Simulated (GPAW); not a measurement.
Planning a run of GPAW 26.7.0 on CsPbCl3 (Pm-3m). The input:

```python
import json
import numpy as np
from gpaw.mpi import world
from gpaw.response.g0w0 import G0W0

gw = G0W0('full.gpw',
    filename='gw',
    kpts=[0, 9],
    bands=(20, 24),
    ecut=96,
    nbands=376,
    integrate_gamma='WS',
    ppa=True)
gw.calculate()
res = {mode: {k: v for k, v in r.items() if k != 'sigma_eskwn'}
       for mode, r in gw.all_results.items()}

if world.rank == 0:
    with open('result.json', 'w') as f:
        json.dump(res, f, default=lambda x: x.tolist())
```

```sh
mpirun -n 8 gpaw python run.py
```

The stored states that it reads are on a 4×4×4 mesh. The structure is cubic, space group Pm-3m (No. 221). The conventional cell has a = 5.605 Å, b = 5.605 Å, c = 5.605 Å, α = 90.00°, β = 90.00°, γ = 90.00°. Nearest to Cs lie 12 Cl at 3.96 Å. Pb has 6 Cl at 2.80 Å nearest. Nearest to Cl lie 2 Pb at 2.80 Å and 4 Cs at 3.96 Å. Farther neighbours and most contacts between anions are not listed.

Question: Estimate wall time and host memory on 8 MPI ranks of Arm Neoverse V1, shared host.

It took 4.1 min; on shared hardware allow 2 min to 8.1 min. Peak host memory was 4.7 GiB.

The screening grows as filled bands × empty bands × pairs of k points, times the square of the screening basis for the matrix.

[Paths, hosts, dates, memory and timing lines, banners, echoed tables and standing remarks are left out of the program output.]

[Logs are printed without paths, hosts, clocks, repeated set-up lines and the standing remarks that a program may print on its own settings, such as how far it seeks lower states.]

[Runs of the session that timed out or met a known fault of the program may be left out.]

[Hosts, paths, dates, database ids (printed as entryN), source tags and the programs' standing remarks are cut or masked in the printed files.]
